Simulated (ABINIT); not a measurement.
## Aluminum: heat capacity C_V against temperature, fitted and tested on a withheld row

System: Aluminum, 1 Al in the cell, space group Fm-3m. Cell as run: a = 2.839, b = 2.839, c = 2.839 Å, angles 60.0, 60.0, 60.0°, 1 atoms. From the study “Aluminum (Fm-3m): phonons and their coupling to the electrons”.

Method: DFT PBEsol, scalar-relativistic, plane waves, PseudoDojo norm-conserving pseudopotentials (ABINIT 10.8.3). Settings shared by all rows: cutoff 16 Ha, 12×12×12 k-mesh, nonlocal form Legendre, Gaussian occupations, smearing width 0.01 Ha, 4×4×4 q-mesh, DOS mesh 19×19×19. These are harmonic frequencies at zero temperature: anharmonic shifts and linewidths and thermal expansion are left out.

Harmonic thermodynamic functions per atom, summed over the density of states scaled to three modes an atom; melting is ignored.

The table, with one value held back:

```tsv
temperature (K)	heat capacity C_V (J/mol-atom/K)
0	0.00
50	3.34
100	12.25
200	20.32
300	22.71
400	?
500	24.10
600	24.35
700	24.51
800	24.61
900	24.68
1000	24.73
```

Q: Choose a law, fit it, and give the withheld heat capacity C_V (temperature = 400 K).

**Law.** At high temperature the harmonic heat capacity approaches 3R as C_V = 3R (1 − Θ²/20T² + b/T⁴), a parabola in 1/T², with Θ the second-moment Debye temperature. Only rows above 0.85 × 3R are used. In symbols, C_V = c0 + c1 w + c2 w², w = 10⁴/T², with heat capacity C_V in J/mol-atom/K.

**Fit.** Least squares on 7 rows gives c0 = 24.9468, c1 = -21.7971 and c2 = 14.9986.

```tsv
temperature (K)	w	computed	fit	computed − fit
300	0.11111	22.71	22.710	0.000
500	0.04	24.10	24.099	0.001
600	0.027778	24.35	24.353	-0.003
700	0.020408	24.51	24.508	0.002
800	0.015625	24.61	24.610	0.000
900	0.012346	24.68	24.680	0.000
1000	0.01	24.73	24.730	0.000
```

The intercept, 24.95, stands against 3R = 24.94 J/(mol K). From the linear term, Θ = √(−20 × 10⁴ c1 / c0) = 418 K.

**Prediction.** At temperature = 400 K, w = 0.0625, so the law predicts 23.643 J/mol-atom/K. The computed value is 23.64 J/mol-atom/K, within one unit of its last digit of the prediction. The row lies between fitted rows, so this is an interpolation. The miss is of the size of the rounding of the printed values.

Measured cost of this study's runs, whether or not they are used above (ABINIT, PBEsol, Al, 1 atom, k-mesh 12×12×12, cutoff 16 Ha), on shared hosts:

| run | q-mesh | hardware | wall time |
| --- | --- | --- | --- |
| single point | – | 2 MPI ranks of AMD EPYC 7R13 (Zen 3) | 2.9 s |
| phonons by linear response | 4×4×4 | 2 MPI ranks of AMD EPYC 7R13 (Zen 3) | 3.9 min |
| phonon density of states | 4×4×4 | 1 thread of AMD EPYC 7R13 (Zen 3) | 0.8 s |

Each time is that of one step. Some steps read the files of earlier runs, which need not all be listed here.

[Host names and launcher messages were left out of these logs when they were recorded.]

[Logs are printed without paths, hosts, clocks, repeated set-up lines and the standing remarks that a program may print on its own settings, such as how far it seeks lower states.]

[Hosts, paths, dates, database ids (printed as entryN), source tags and the programs' standing remarks are cut or masked in the printed files.]
